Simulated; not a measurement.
# Ce3Sn: unfolded bands

Aim: the bands of Ce3Sn unfolded onto the small cell's zone, to see what the superstructure does to them. Spin–orbit coupling is left out of the bands unless a step names it.

Method: DFT, LDA+U, plane-wave PAW, default files, scalar-relativistic, in the first sound run; inputs show where later runs differ.

This is a report of a sequence of runs, with most program output left out.

In doubt: a part-filled 4f shell, where there is one, can sit in one of many states, so energies may not be the lowest and differences between runs may mislead; derivatives with an open 4f shell can jump between states, which bears on forces and vibrations.

## Step 1: The starting structure

Symmetry: Pm-3m, No. 221, cubic system. The conventional cell has a = 4.927 Å, b = 4.927 Å, c = 4.927 Å, α = 90.00°, β = 90.00°, γ = 90.00°. Nearest to Ce lie 8 Ce at 3.48 Å and 4 Sn at 3.48 Å. Nearest to Sn lie 12 Ce at 3.48 Å. Farther neighbours are not listed.

## Step 2: Effective bands

The supercell folds the bands of 4 small cells together. Projecting each state on the small cell's wave vectors undoes that and gives the initial-state part of what angle-resolved photoemission maps, without matrix elements.

input.yaml reads:

```yaml
crystal:
  lattice:
    - [4.927, 0.0, 0.0]
    - [0.0, 4.927, 0.0]
    - [0.0, 0.0, 4.927]
  atoms:
    - { symbol: Ce, position: [0.5, 0.5, 0.0], spin: 1.0 }
    - { symbol: Ce, position: [0.5, 0.0, 0.5], spin: 1.0 }
    - { symbol: Ce, position: [0.0, 0.5, 0.5], spin: 1.0 }
    - { symbol: Sn, position: [0.0, 0.0, 0.0] }
magnetization:
  spin_polarized: true
kpoints:
  mp_grid: { grid: [8, 8, 8] }
  band_path:
    path:
      - [[0.0, 0.0, 0.0], [0.0, 0.5, 0.0], [0.5, 0.5, 0.0], [0.0, 0.0, 0.0], [0.5, 0.5, 0.5], [0.0, 0.5, 0.0]]
      - [[0.5, 0.5, 0.5], [0.5, 0.5, 0.0]]
    npoints: 8
scf:
  occupations: { method: fermi_dirac, width: 0.05 }
  n_extra_bands: 10
hamiltonian:
  xc: lda
  pseudopotentials: { kind: paw }
  hubbard: [{ species: Ce, l: f, u_eff: 5 }]
output:
  forces: true
  stress: true
  dos:
    projected: true
    de: 0.05
    e_range: [-30, 12]
    nscf_kmesh: { grid: [10, 10, 10] }
  fatbands: true
  eigenstates:
    kpoints:
      - [0.0, 0.0, 0.0]
      - [0.0, 0.08333333, 0.0]
      - [0.0, 0.16666667, 0.0]
      - [0.0, 0.25, 0.0]
      - [0.0, 0.33333333, 0.0]
      - [0.0, 0.41666667, 0.0]
      # [... 44 more points ...]
      - [0.16666667, 0.0, 0.0]
      - [0.08333333, 0.0, 0.0]
    e_range: [-9.0, 4.0]
    unfold: { supercell_matrix: [[-1, 1, 1], [1, -1, 1], [1, 1, -1]] }
```

On the command line:

```sh
> dft run input.yaml --threads 4 --pin off --max-ram 8192MiB --backend cpu --events-out ev --progress --plain --runs-dir out
```

Run time: 77 s. Hardware: 4 threads of Intel Xeon Platinum 8375C at 2.90GHz (Ice Lake), shared host; peak memory 0.89 GiB.

This step gave:

```yaml
free_energy: -25070.9319 eV
energy_at_zero_smearing: -25070.9109 eV
smearing_term_ts: 0.04208 eV
fermi_energy: 13.01 eV
magnetization: 3.716 μB
absolute_magnetization: 3.744 μB
site_moments: 1.136, 1.136, 1.136, -0.005422 μB
symmetry_operations: 48
pressure: -1.736 GPa
zero_of_energy: Fermi level
share_of_occupied_states_in_no_projected_shell: 0.001 of the occupied states in the window
dos_at_the_fermi_level: 4.696 states/eV/cell
```

A(k,E), total, spin up over k along the path and E. Zero: Fermi level.

Ten even steps from '_' (0.01 eV⁻¹) to '@' (1.82 eV⁻¹), each cell a mean:
```
..====**::______..::**++++**........----::::::--..--**..____
____++%%::______..::..==::....______....----++--..--++::____
__..==::--______::::....::..::..____::----::::----==..--..__
--++::..::++++==::__..--++--::------::::________====--::++++
....____..::----::::::--::====::..::::::........--..__::::::
__....----::....------::........____....::++++##::____..::..
--::::::==##@@%%--::::____..__::--::..::==::----====--==%%@@
....::------++++**++::....::::::....::--::++**--..==****====
++++++++**##****%%##%%@@%%****++++++++==++++==++**##**####**
::--::::--==::------==--====----::::----==::::::--::::::--::
..__..::::__....________________....__..__________......__..
______..____________________________________________________
____________________________________________________________
____________________________________________________________
____________________________________________________________
____________________________________________________________
____________________________________________________________
______________________......________________________________
____::....________..____..::::______..::::..__..........____
::--______..__..____________..--::::::____....__________..__
..______________________________....________________________
____________________________________________________________
```
Columns: k along the path (Å⁻¹) from 0 to 5.72 (not evenly spaced); rows upwards: E (eV) from -8.70 to 1.88.

A(k,E), total, spin dn over k along the path and E. Zero: Fermi level.

Values in eV⁻¹, 12 rows by 16 columns, each cell a mean:
```
0.19 1.11 0.38 0.06 0.28 0.44 0.61 0.35 0.14 0.17 0.49 0.71 0.67 0.55 0.62 0.07
0.47 0.46 0.53 0.51 0.45 0.29 0.69 0.59 0.45 0.41 0.45 0.15 0.30 0.75 0.56 0.56
0.28 0.34 0.55 0.55 0.54 0.51 0.40 0.40 0.34 0.37 0.30 0.59 0.73 0.20 0.29 0.49
0.35 0.41 0.67 1.29 0.73 0.36 0.09 0.21 0.34 0.34 0.44 0.66 0.62 0.62 0.83 1.25
0.16 0.18 0.35 0.20 0.57 0.63 0.65 0.46 0.18 0.19 0.20 0.24 0.27 0.34 0.30 0.26
0.18 0.20 0.26 0.23 0.09 0.12 0.09 0.10 0.17 0.16 0.23 0.04 0.04 0.19 0.18 0.19
0.02 0.04 0.04 0.02 0.02 0.02 0.02 0.02 0.02 0.02 0.02 0.01 0.01 0.03 0.04 0.02
0.01 0.01 0.01 0.01 0.01 0.01 0.01 0.01 0.01 0.01 0.01 0.01 0.01 0.01 0.01 0.01
0.01 0.02 0.01 0.01 0.01 0.01 0.02 0.02 0.01 0.01 0.02 0.01 0.01 0.01 0.01 0.01
0.03 0.18 0.08 0.01 0.04 0.15 0.23 0.19 0.03 0.03 0.15 0.04 0.07 0.15 0.09 0.01
0.40 0.21 0.15 0.14 0.15 0.06 0.04 0.21 0.40 0.40 0.22 0.22 0.18 0.05 0.09 0.15
0.08 0.02 0.01 0.04 0.01 0.01 0.01 0.02 0.07 0.07 0.01 0.02 0.01 0.01 0.01 0.03
```
Columns: k along the path (Å⁻¹) from 0 to 5.72 (not evenly spaced); rows upwards: E (eV) from -8.70 to 1.88.

Electronic bands along the path, in eV, zero at the Fermi level; # counts the bands kept:

| point | up #9 | up #10 | up #11 | up #12 | down #5 | down #6 | down #7 | down #8 |
| --- | --- | --- | --- | --- | --- | --- | --- | --- |
| Γ | -1.29 | -1.29 | 0.08 | 0.08 | -0.98 | -0.98 | -0.98 | 0.19 |
| halfway | -1.10 | -0.75 | 0.20 | 0.33 | -1.21 | -0.78 | -0.54 | 0.42 |
| X | -0.85 | 0.28 | 1.14 | 1.19 | -1.25 | -0.50 | 0.55 | 1.34 |
| halfway | -0.36 | 0.06 | 0.44 | 1.14 | -0.77 | -0.01 | 0.35 | 0.73 |
| M | -0.27 | 0.30 | 0.41 | 1.18 | 0.04 | 0.04 | 0.50 | 0.76 |
| halfway | -0.70 | -0.28 | -0.14 | 0.85 | -1.60 | -0.43 | -0.01 | 0.17 |
| Γ | -1.29 | -1.29 | 0.08 | 0.08 | -0.98 | -0.98 | -0.98 | 0.19 |
| halfway | -0.41 | -0.41 | 0.44 | 0.89 | -1.30 | -0.12 | -0.12 | 0.76 |
| R | -0.66 | -0.66 | 1.09 | 1.09 | -0.55 | -0.55 | -0.55 | 1.46 |
| halfway | -0.18 | -0.05 | 0.49 | 0.52 | -0.76 | 0.10 | 0.22 | 0.80 |
| X | -0.85 | 0.28 | 1.14 | 1.19 | -1.25 | -0.50 | 0.55 | 1.34 |
| jump to R | -0.66 | -0.66 | 1.09 | 1.09 | -0.55 | -0.55 | -0.55 | 1.46 |
| halfway | -0.49 | -0.49 | 0.98 | 0.98 | -0.65 | -0.24 | -0.24 | 1.33 |
| M | -0.27 | 0.30 | 0.41 | 1.18 | 0.04 | 0.04 | 0.50 | 0.76 |

Of the projections kept (Ce s, Ce d, Ce f, Sn s, Sn p, not projected), the largest for each band there; the rest of the weight can lie on other orbitals:

| point | up #9 | up #10 | up #11 | up #12 | down #5 | down #6 | down #7 | down #8 |
| --- | --- | --- | --- | --- | --- | --- | --- | --- |
| Γ | Ce d 1.00 | Ce d 1.00 | Sn p 0.84 | Sn p 0.84 | Ce d 1.00 | Ce d 1.00 | Ce d 1.00 | Sn p 0.87 |
| X | Ce d 0.97 | Ce d 0.90 | Ce d 0.74 | Ce d 0.68 | Ce d 0.75 | Ce d 0.97 | Ce d 0.90 | Ce d 0.79 |
| M | Ce d 0.90 | Ce d 0.65 | Ce d 0.93 | Ce d 0.76 | Ce d 0.90 | Ce d 0.90 | Ce d 0.65 | Ce d 0.93 |
| Γ | Ce d 1.00 | Ce d 1.00 | Sn p 0.84 | Sn p 0.84 | Ce d 1.00 | Ce d 1.00 | Ce d 1.00 | Sn p 0.87 |
| R | Sn p 0.90 | Sn p 0.90 | Ce d 1.00 | Ce d 1.00 | Sn p 0.91 | Sn p 0.91 | Sn p 0.91 | Ce d 1.00 |
| X | Ce d 0.97 | Ce d 0.90 | Ce d 0.74 | Ce d 0.68 | Ce d 0.75 | Ce d 0.97 | Ce d 0.90 | Ce d 0.79 |

Peaks of A(k,E) at the labelled points: for each region the eleven nearest the zero at most, each over 6 % of that point's highest, and the highest may be left out; weight and spread sum the levels within three half widths or 0.3 eV, so near peaks share levels. Peaks of the spectral function:

| point | weight on | E (eV) | A (1/eV) | weight near the peak | rms spread of levels (eV) |
| --- | --- | --- | --- | --- | --- |
| Γ | total | -7.74 | 2.031 | 0.985 | 0.026 |
| Γ | total | -2.84 | 0.866 | 0.492 | 0.095 |
| Γ | total | -2.24 | 1.525 | 0.662 | 0 |
| Γ | total | -1.28 | 1.204 | 0.846 | 0.165 |
| Γ | total | 0.14 | 1.905 | 0.965 | 0.054 |
| X | total | -7.74 | 0.702 | 0.338 | 0.026 |
| X | total | -2.82 | 0.93 | 0.503 | 0.095 |
| X | total | -2.24 | 1.872 | 0.779 | 0 |
| X | total | -1.26 | 4.005 | 3.051 | 0.169 |
| X | total | 0.12 | 3.254 | 1.678 | 0.054 |
| U | total | -7.08 | 0.763 | 0.366 | 0.024 |
| U | total | -2.28 | 2.683 | 1.488 | 0.165 |
| U | total | -1.76 | 2.756 | 1.55 | 0.09 |
| U | total | -0.68 | 1.605 | 1.148 | 0.144 |
| U | total | -0.44 | 1.678 | 1.283 | 0.191 |
| U | total | 1 | 1.538 | 1.094 | 0.133 |
| U | total | 1.2 | 1.577 | 1.094 | 0.133 |
| K | total | -7.08 | 0.763 | 0.366 | 0.024 |
| K | total | -2.28 | 2.683 | 1.488 | 0.165 |
| K | total | -1.76 | 2.756 | 1.55 | 0.09 |
| K | total | -0.68 | 1.605 | 1.148 | 0.144 |
| K | total | -0.44 | 1.678 | 1.283 | 0.191 |
| K | total | 1 | 1.538 | 1.094 | 0.133 |
| K | total | 1.2 | 1.577 | 1.094 | 0.133 |
| L | total | -7.36 | 1.056 | 0.5 | 0.015 |
| L | total | -2.4 | 1.208 | 0.5 | 0 |
| L | total | -1.52 | 2.116 | 1.75 | 0.227 |
| L | total | -1.24 | 2.143 | 1.5 | 0.154 |
| L | total | -0.6 | 2.976 | 1.5 | 0.056 |
| L | total | 1.1 | 1.93 | 1.5 | 0.184 |
| L | total | 1.44 | 1.971 | 1.5 | 0.184 |
| W | total | -6.84 | 0.758 | 0.362 | 0.024 |
| W | total | -3.32 | 0.781 | 0.411 | 0.073 |
| W | total | -2.3 | 1.813 | 0.784 | 0.02 |
| W | total | -1.5 | 3.494 | 2.05 | 0.105 |
| W | total | 0.3 | 1.281 | 0.862 | 0.132 |
| W | total | 0.52 | 1.32 | 0.862 | 0.132 |
| W | total | 1.6 | 3.228 | 2.77 | 0.218 |

The DOS has structure finer than the step of the table below, so its rows give means over 1 eV, whole bins alone (the curve runs from -22.1 to 1.68 eV). Peaks (eV: height): total -20.6: 100, -17.0: 17.2, -2.3: 12.9; Ce 5d -6.9: 1.14, -1.4: 3.37, 0.0: 3.97, 1.0: 5.38; Ce 4f -2.3: 10.0; Sn 5p -2.6: 1.03, -1.9: 1.85, -1.4: 1.79, -0.6: 0.484; Ce 6s -17.6: 0.152, -6.9: 0.572, -2.6: 0.797, -1.9: 0.586.

* holds the states left over by the projection beside any projected weight of its own. The DOS by E, zero at the Fermi level; means over each step; 7 of 9 lines; values in states/eV/cell:

| E (eV) | total | Ce 5d | Ce 4f | Sn 5p | Ce 6s | Sn 5s | Ce 6p* |
| --- | --- | --- | --- | --- | --- | --- | --- |
| -21 | 10.0 | 0.0153 | 6.8e-4 | 3.8e-4 | 0.00394 | 9.3e-5 | 0 |
| -20 | 0 | 0 | 0 | 0 | 0 | 0 | 0 |
| -19 | 0.133 | 0.00258 | 2.3e-5 | 6.0e-5 | 0.00250 | 5.5e-5 | 0 |
| -18 | 7.35 | 0.151 | 0.00388 | 0.0795 | 0.0944 | 0.0155 | 0 |
| -17 | 10.1 | 0.129 | 0.00520 | 0.0249 | 0.0533 | 0.00261 | 0 |
| -16 | 0.408 | 0.00147 | 2.7e-4 | 6.1e-4 | 9.7e-5 | 0 | 0 |
| -15 | 0 | 0 | 0 | 0 | 0 | 0 | 0 |
| -14 | 0 | 0 | 0 | 0 | 0 | 0 | 0 |
| -13 | 0 | 0 | 0 | 0 | 0 | 0 | 0 |
| -12 | 0 | 0 | 0 | 0 | 0 | 0 | 0 |
| -11 | 0 | 0 | 0 | 0 | 0 | 0 | 0 |
| -10 | 0 | 0 | 0 | 0 | 0 | 0 | 0 |
| -9 | 0 | 0 | 0 | 0 | 0 | 0 | 0 |
| -8 | 0.0537 | 0.00650 | 3.6e-5 | 9.5e-5 | 0.0197 | 0.0268 | 5.9e-4 |
| -7 | 1.95 | 0.380 | 0.00689 | 0.00362 | 0.230 | 1.27 | 0.0579 |
| -6 | 0 | 0 | 0 | 0 | 0 | 0 | 0 |
| -5 | 0 | 0 | 0 | 0 | 0 | 0 | 0 |
| -4 | 0 | 6.0e-6 | 0 | 6.4e-6 | 5.9e-6 | 0 | 0 |
| -3 | 1.47 | 0.463 | 0.210 | 0.427 | 0.327 | 0.0162 | 0.0227 |
| -2 | 6.62 | 1.91 | 2.77 | 1.35 | 0.464 | 0.0215 | 0.112 |
| -1 | 3.78 | 2.62 | 0.0817 | 0.738 | 0.232 | 0.0101 | 0.0977 |
| 0 | 4.11 | 3.34 | 0.170 | 0.294 | 0.186 | 0.0147 | 0.102 |
| 1 | 4.81 | 3.74 | 0.449 | 0.275 | 0.136 | 0.0275 | 0.175 |

Sums over each group's atoms; a table of it gives point samples, which can step over narrow peaks. The DOS of the group by E, zero at the Fermi level; values in states/eV:

| E (eV) | Ce1: Ce 5d | Ce1: Ce 4f | Sn4: Sn 5p | Ce1: Ce 6s | Sn4: Sn 5s | Sn4: Sn 4d | Ce1: Ce 5p |
| --- | --- | --- | --- | --- | --- | --- | --- |
| -19 | 0 | 0 | 0 | 0 | 0 | 0 | 3.8e-5 |
| -18 | 0.163 | 0.00449 | 0.0984 | 0.104 | 0.0196 | 0.0136 | 7.62 |
| -17 | 0.147 | 0.00643 | 0.0174 | 0.0492 | 0.00227 | 0.0112 | 12.3 |
| -16 | 0 | 0 | 0 | 0 | 0 | 0 | 0 |
| -15 | 0 | 0 | 0 | 0 | 0 | 0 | 0 |
| -14 | 0 | 0 | 0 | 0 | 0 | 0 | 0 |
| -13 | 0 | 0 | 0 | 0 | 0 | 0 | 0 |
| -12 | 0 | 0 | 0 | 0 | 0 | 0 | 0 |
| -11 | 0 | 0 | 0 | 0 | 0 | 0 | 0 |
| -10 | 0 | 0 | 0 | 0 | 0 | 0 | 0 |
| -9 | 0 | 0 | 0 | 0 | 0 | 0 | 0 |
| -8 | 0 | 0 | 0 | 0 | 0 | 0 | 0 |
| -7 | 0.755 | 0.0137 | 0.00700 | 0.398 | 2.47 | 2.8e-4 | 0 |
| -6 | 0 | 0 | 0 | 0 | 0 | 0 | 0 |
| -5 | 0 | 0 | 0 | 0 | 0 | 0 | 0 |
| -4 | 0 | 0 | 0 | 0 | 0 | 0 | 0 |
| -3 | 0.321 | 0.0336 | 0.335 | 0.260 | 0.0108 | 1.3e-4 | 0 |
| -2 | 2.00 | 1.46 | 1.54 | 0.495 | 0.0206 | 0.00162 | 0 |
| -1 | 2.18 | 0.0647 | 0.394 | 0.216 | 0.00722 | 0.00168 | 0 |
| 0 | 3.68 | 0.179 | 0.280 | 0.213 | 0.0191 | 0.00316 | 0 |
| 1 | 4.61 | 0.532 | 0.312 | 0.150 | 0.0327 | 0.00272 | 0 |

Simulated valence spectra by photon energy, shown to 13 eV, since a deeper line would dwarf them at some energies; the 100 % can be that line's tail at the edge; this run's widths, added to any smearing of the DOS itself: Gaussian 0.2 eV, Lorentzian 0.2 eV. Intensity against binding energy, zero at the Fermi level; values in % of the maximum within 13 eV:

| binding energy (eV) | 21.2 eV | 150 eV | 900 eV | 1486.7 eV | 8047.8 eV |
| --- | --- | --- | --- | --- | --- |
| -1.0 | 2.41 | 0.257 | 0.726 | 1.11 | 1.14 |
| -0.5 | 6.06 | 0.449 | 1.57 | 2.49 | 2.43 |
| 0.0 | 59.8 | 2.47 | 13.2 | 21.7 | 20.2 |
| 0.5 | 94.1 | 3.45 | 20.4 | 34.1 | 32.6 |
| 1.0 | 77.4 | 3.48 | 17.9 | 29.8 | 31.7 |
| 1.5 | 95.5 | 6.74 | 25.4 | 41.7 | 50.7 |
| 2.0 | 73.8 | 39.4 | 50.5 | 60.5 | 48.1 |
| 2.5 | 45.0 | 60.1 | 63.0 | 65.8 | 36.0 |
| 3.0 | 16.3 | 5.35 | 8.51 | 11.5 | 14.0 |
| 3.5 | 3.21 | 1.48 | 2.09 | 2.66 | 2.75 |
| 4.0 | 1.50 | 0.721 | 1.04 | 1.34 | 1.46 |
| 4.5 | 0.985 | 0.434 | 0.691 | 0.932 | 1.21 |
| 5.0 | 0.751 | 0.296 | 0.539 | 0.775 | 1.25 |
| 5.5 | 0.674 | 0.224 | 0.497 | 0.776 | 1.61 |
| 6.0 | 0.830 | 0.199 | 0.613 | 1.06 | 2.92 |
| 6.5 | 2.83 | 0.367 | 1.98 | 3.89 | 13.8 |
| 7.0 | 18.9 | 1.77 | 12.2 | 24.7 | 91.7 |
| 7.5 | 3.40 | 0.377 | 2.39 | 4.79 | 17.5 |
| 8.0 | 0.669 | 0.118 | 0.562 | 1.05 | 3.19 |
| 8.5 | 0.346 | 0.0820 | 0.365 | 0.658 | 1.70 |
| 9.0 | 0.239 | 0.0677 | 0.314 | 0.561 | 1.33 |
| 9.5 | 0.184 | 0.0595 | 0.300 | 0.537 | 1.22 |
| 10.0 | 0.150 | 0.0545 | 0.303 | 0.548 | 1.22 |
| 10.5 | 0.126 | 0.0514 | 0.318 | 0.580 | 1.29 |
| 11.0 | 0.109 | 0.0499 | 0.343 | 0.632 | 1.42 |
| 11.5 | - | 0.0499 | 0.378 | 0.705 | 1.60 |
| 12.0 | - | 0.0515 | 0.426 | 0.805 | 1.86 |
| 12.5 | - | 0.0548 | 0.491 | 0.939 | 2.22 |

Maxima picked by a test of local sharpness, so broad peaks and shoulders can be missing; peaks within 0.45 eV of a curve's cut are left out. Valence peaks, by row:

| photon energy (eV) | binding energy (eV) | height (% of the maximum within 13 eV) | main shell | its share (%) |
| --- | --- | --- | --- | --- |
| 21.2 | 6.95 | 20.2 | Ce 5d | 98.03 |
| 21.2 | 1.45 | 97.33 | Ce 5d | 90.83 |
| 21.2 | 0.3 | 100 | Ce 5d | 98.25 |
| 150 | 20.65 | 26.56 | Sn 4d | 99.39 |
| 150 | 17.05 | 12.65 | Ce 5p | 98.19 |
| 150 | 2.3 | 100 | Ce 4f | 99.28 |
| 900 | 20.65 | 829.4 | Sn 4d | 99.83 |
| 900 | 17.55 | 108.8 | Ce 5p | 96.8 |
| 900 | 17.05 | 125.1 | Ce 5p | 98.06 |
| 900 | 6.95 | 13.25 | Sn 5s | 66.01 |
| 900 | 2.3 | 100 | Ce 4f | 89.37 |
| 900 | 0.3 | 21.59 | Ce 5d | 83.94 |
| 1487 | 20.65 | 1258 | Sn 4d | 99.77 |
| 1487 | 17.5 | 242 | Ce 5p | 97.7 |
| 1487 | 17.05 | 279.1 | Ce 5p | 98.61 |
| 1487 | 6.95 | 26.85 | Sn 5s | 70.96 |
| 1487 | 2.3 | 100 | Ce 4f | 80.21 |
| 1487 | 0.3 | 35.89 | Ce 5d | 87.82 |
| 8048 | 20.65 | 715.2 | Sn 4d | 98.81 |
| 8048 | 17.5 | 772.4 | Ce 5p | 99.2 |
| 8048 | 17.05 | 895.2 | Ce 5p | 99.6 |
| 8048 | 6.95 | 100 | Sn 5s | 89.75 |
| 8048 | 1.85 | 51 | Sn 5p | 43.24 |
| 8048 | 1.5 | 50.88 | Ce 5d | 46.09 |
| 8048 | 0.35 | 33.48 | Ce 5d | 78.78 |

Recipe: projected DOS times atomic cross section and asymmetry factor (unpolarised light, 54.7° from the beam), occupied states only, Fermi edge at 20 K, a Lorentzian width of 0.2 eV growing by 0 eV per eV of binding energy, and a resolution of 0.2 eV. Curves are cut 10 eV under the photon energy, above any shell that the free atom's threshold puts out of reach, or at the lower edge of the window: 11.2 eV at 21.2 eV, 22.1 eV at 150 eV, 22.1 eV at 900 eV, 22.1 eV at 1486.7 eV and 22.1 eV at 8047.8 eV. A star in tables and legends marks shells that hold the states left over by the projection (0.1 % of the filled ones), a stand-in for orbitals that the files don't project on. Matrix elements of the solid and inelastic losses aren't modelled, nor non-dipole terms, which matter above 3 keV.

Share of each shell in the spectrum's area (%), by photon energy:

| shell | 21.2 eV | 150 eV | 900 eV | 1486.7 eV | 8047.8 eV |
| --- | --- | --- | --- | --- | --- |
| Ce 5p | 0.0 | 19.7 | 28.4 | 37.5 | 73.4 |
| Ce 5d | 91.6 | 2.2 | 6.6 | 6.8 | 3.4 |
| Ce 4f | 2.1 | 64.4 | 8.5 | 4.5 | 0.3 |
| Sn 5s | 0.0 | 0.9 | 0.9 | 1.1 | 3.2 |
| Sn 5p | 6.0 | 0.7 | 1.1 | 1.3 | 2.1 |
| Sn 4d | 0.0 | 11.8 | 54.3 | 48.5 | 16.5 |

Cross sections used, in Mb an electron:

| shell | 21.2 eV | 150 eV | 900 eV | 1486.7 eV | 8047.8 eV |
| --- | --- | --- | --- | --- | --- |
| Ce 5p | - | 0.034 | 0.0038 | 0.0016 | 4.3e-5 |
| Ce 5d | 3.6 | 0.0089 | 0.0020 | 6.8e-4 | 4.7e-6 |
| Ce 4f | 0.19 | 0.61 | 0.0062 | 0.0011 | 1.0e-6 |
| Sn 5s | 0.0091 | 0.020 | 0.0015 | 6.1e-4 | 2.4e-5 |
| Sn 5p | 0.64 | 0.0077 | 9.0e-4 | 3.7e-4 | 7.9e-6 |
| Sn 4d | - | 0.036 | 0.013 | 0.0037 | 1.7e-5 |

(Part 1 of 2 ends here.)

[Logs are printed without paths, hosts, clocks, repeated set-up lines and the standing remarks that a program may print on its own settings, such as how far it seeks lower states.]

[Hosts, paths, dates, database ids (printed as entryN), source tags and the programs' standing remarks are cut or masked in the printed files.]

[Maps of the electrostatic potential energy from the program leave out the sawtooth potential of an applied field or a dipole correction, so their vacuum need not be flat; work functions include it.]
